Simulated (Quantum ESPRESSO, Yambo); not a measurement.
# PbO (P4/nmm): Bethe-Salpeter spectra with Yambo, part 2 of 2

Wanted: excitons and ε₂ of PbO (P4/nmm).

Quantum ESPRESSO 7.5 and Yambo 5.3.0; PBE and many-body steps on it, plane waves. Known limits of the many-body steps: not at the basis limit; no spin-orbit coupling; coarse k mesh; bindings not settled in the k mesh.

So far. Step 15 (k mesh (4×4×4)): The lowest state lies at 1.884 eV, 0.320 eV under the direct gap. Step 16 (Empty states on the mesh, 6×6×4 mesh, 91 bands): On this mesh the gap is 1.140 eV.

The database entry behind the starting cell differs from later determinations by our own check (c about 1 % long), so it need not match the best structure at ambient conditions.

## 18. k mesh (6×6×4)

This step: Bethe-Salpeter equation on PBE with a scissors shift, plane waves, norm-conserving pseudopotentials.

Input file bse14.in:

```
optics
bss
bse
em1s
dipoles
rim_cut
RandQpts= 1000000
RandGvec= 1 RL
Chimod= "HARTREE"
BSKmod= "SEX"
BSEmod= "resonant"
BSSmod= "d"
BSENGexx= 30 Ry
BSENGBlk= 4 Ry
% BSEQptR
 1 | 1 |
%
% BSEBands
 25 | 32 |
%
% BEnRange
 0 | 5 | eV
%
% BDmRange
 0.1 | 0.1 | eV
%
BEnSteps= 101
% BLongDir
 1 | 0 | 0 |
%
% BndsRnXs
 1 | 91 |
%
NGsBlkXs= 4 Ry
% LongDrXs
 1 | 1 | 1 |
%
% KfnQP_E
 0.064 | 1.0 | 1.0 |
%
WRbsWF
```

Started as:

```
$ OMP_NUM_THREADS=1 mpirun -n 4 yambo -F bse14.in -J bse14 -C bse14 > bse14.log
```

Numbers from this step:

```
transitions in the window                                      : 2304
direct gap of the transition levels                            : 2.204 eV
lowest state                                                   : 1.950 eV
first strong exciton (over a fiftieth of the strongest listed) : 1.950 eV
binding of the lowest state below the direct gap               : 0.2542 eV
Coulomb term of one mesh cell                                  : 0.2875 eV
```

The binding is 0.88 times the screened Coulomb term of one mesh cell (0.29 eV), so it is not shown settled.

The lowest state lies at 1.950 eV, 0.254 eV under the direct gap.

Field along x; broadening 0.1 eV; transition window only. Limits: finite bands, cutoff and mesh; no spin-orbit coupling; exciton not shown settled in the k mesh. ε₂ against photon energy; read off at these points:

```
photon energy (eV)     BSE  no electron-hole interaction
              0.00  0.0775                        0.0539
              0.20  0.0878                        0.0598
              0.40   0.100                        0.0667
              0.60   0.116                        0.0751
              0.80   0.137                        0.0854
              1.00   0.165                        0.0984
              1.20   0.206                         0.115
              1.40   0.271                         0.139
              1.60   0.406                         0.174
              1.80   0.922                         0.241
              2.00    1.98                         0.445
              2.20   0.974                          1.47
              2.40    1.39                         0.623
              2.60    3.92                         0.655
              2.80    7.46                          1.29
              3.00    11.3                          3.70
              3.20    15.4                          4.75
              3.40    18.4                          4.64
              3.50    20.8                          5.70
              3.60    16.4                          7.60
              3.80    11.7                          15.3
              3.85    11.2                          15.7
              4.00    9.72                          12.7
              4.20    7.57                          12.9
              4.40    5.25                          11.9
              4.60    4.86                          11.1
              4.80    4.37                          6.59
              5.00    5.19                          6.85
```

The window of bands is narrower than in the first exciton run, so this row is not like for like with it.

## 19. The runs together

```
                                   run   mesh  transitions  broadening (eV)  direct gap (eV)  lowest state (eV)  binding (eV)  mesh cell's term (eV)  tallest peak (eV)  height
                              excitons  4×4×2          768              0.1            2.204              1.828         0.375                  0.448               3.20    24.9
            triplet (no exchange term)  4×4×2          512              0.1            2.204              1.818         0.386                  0.448                  -       -
                         field along z  4×4×2          768              0.1            2.204                  -             -                      -               3.40    19.6
                   beyond Tamm-Dancoff  4×4×2          512              0.1            2.204              1.828         0.375                  0.448               3.20    22.9
                 finite momentum (q 2)  4×4×2          512              0.1                -              1.832             -                      -                  -       -
                 finite momentum (q 3)  4×4×2          512              0.1                -              2.277             -                      -               4.85    9.02
RPA with local fields (no direct term)  4×4×2          768              0.1            2.204                  -             -                      -               4.00    13.9
                        k mesh (4×4×4)  4×4×4         1536              0.1            2.204              1.884         0.320                  0.366               3.05    18.2
                        k mesh (6×6×4)  6×6×4         2304              0.1            2.204              1.950         0.254                  0.287               3.50    20.8
```

## 20. What came out

```json
{
  "excitons": "lowest state 1.828 eV (not settled in the k mesh)",
  "triplet (no exchange term)": "lowest state 1.818 eV (not settled in the k mesh)",
  "field along z": "tallest peak 3.4 eV",
  "beyond Tamm-Dancoff": "lowest state 1.828 eV (not settled in the k mesh)",
  "finite momentum (q 2)": "lowest state 1.832 eV (not settled in the k mesh)",
  "finite momentum (q 3)": "lowest state 2.277 eV (not settled in the k mesh)",
  "RPA with local fields (no direct term)": "tallest peak 4.0 eV",
  "k mesh (4×4×4)": "lowest state 1.884 eV (not settled in the k mesh)",
  "k mesh (6×6×4)": "lowest state 1.950 eV (not settled in the k mesh)"
}
```

On the 4×4×2 mesh the lowest exciton lies at 1.828 eV, 0.375 eV below the direct gap; one cell of the mesh carries a screened Coulomb term of 0.45 eV by a cubic estimate, rough for this lattice, so this binding is not shown settled. Triplet (no exchange term), against «excitons (4×4×2)»: the lowest state moves by −0.010 eV (keys changed: BSEBands, BSENGexx, BEnRange, BEnSteps and the band window). Triplets are dark. Field along z, against «excitons (4×4×2)»: the tallest peak goes from 3.20 eV to 3.40 eV (keys changed: BSSmod, BLongDir and BSHayTrs). Beyond Tamm-Dancoff, against «excitons (4×4×2)»: the lowest state stays within 0.01 eV (keys changed: BSEBands, BSEmod, BEnRange, BEnSteps and the band window). Finite momentum (q 2), against «excitons (4×4×2)»: the lowest state stays within 0.01 eV (keys changed: BSEBands, BSEQptR, BEnRange, BEnSteps and the band window). Finite momentum (q 3), against «excitons (4×4×2)»: the lowest state moves by +0.449 eV (keys changed: BSEBands, BSEQptR, BEnRange, BEnSteps and the band window). RPA with local fields (no direct term), against «excitons (4×4×2)»: the tallest peak goes from 3.20 eV to 4.00 eV (keys changed: BSKmod, BSSmod and BSHayTrs). k mesh (4×4×4), against «excitons (4×4×2)»: the lowest state moves by +0.056 eV (keys changed: BndsRnXs, NGsBlkXs, BSENGBlk, BEnRange, BEnSteps and the mesh). k mesh (6×6×4), against «k mesh (4×4×4)»: the lowest state moves by +0.065 eV (keys changed: BSEBands, BEnRange, BEnSteps, the mesh and the band window). A rigid shift treats all transitions alike. In the G0W0 table the openings from the upper filled bands to the empty bands at the same k run from +0.06 to +0.48 eV (median +0.26), where the shift is +0.06 eV, so peaks stand off by such differences. Lines within a few meV of each other can be one level split by numerical noise, or distinct levels. Screening is static and electronic alone, and only transitions inside the band window count. The 4×4×2 mesh is coarse for this cell, which bears on the long-range parts of exchange and screening. Where an edge is built on 6p states of lead, bismuth or thallium, scalar-relativistic gaps usually stand too wide, by a few tenths to over one eV. The many-body steps are scalar-relativistic: spin-orbit coupling is not in them.

[Paths, hosts, dates, memory and timing lines, banners, echoed tables and standing remarks are left out of the program output.]

[Logs are printed without paths, hosts, clocks, repeated set-up lines and the standing remarks that a program may print on its own settings, such as how far it seeks lower states.]

[Runs of the session that timed out or met a known fault of the program may be left out.]

[Hosts, paths, dates, database ids (printed as entryN), source tags and the programs' standing remarks are cut or masked in the printed files.]
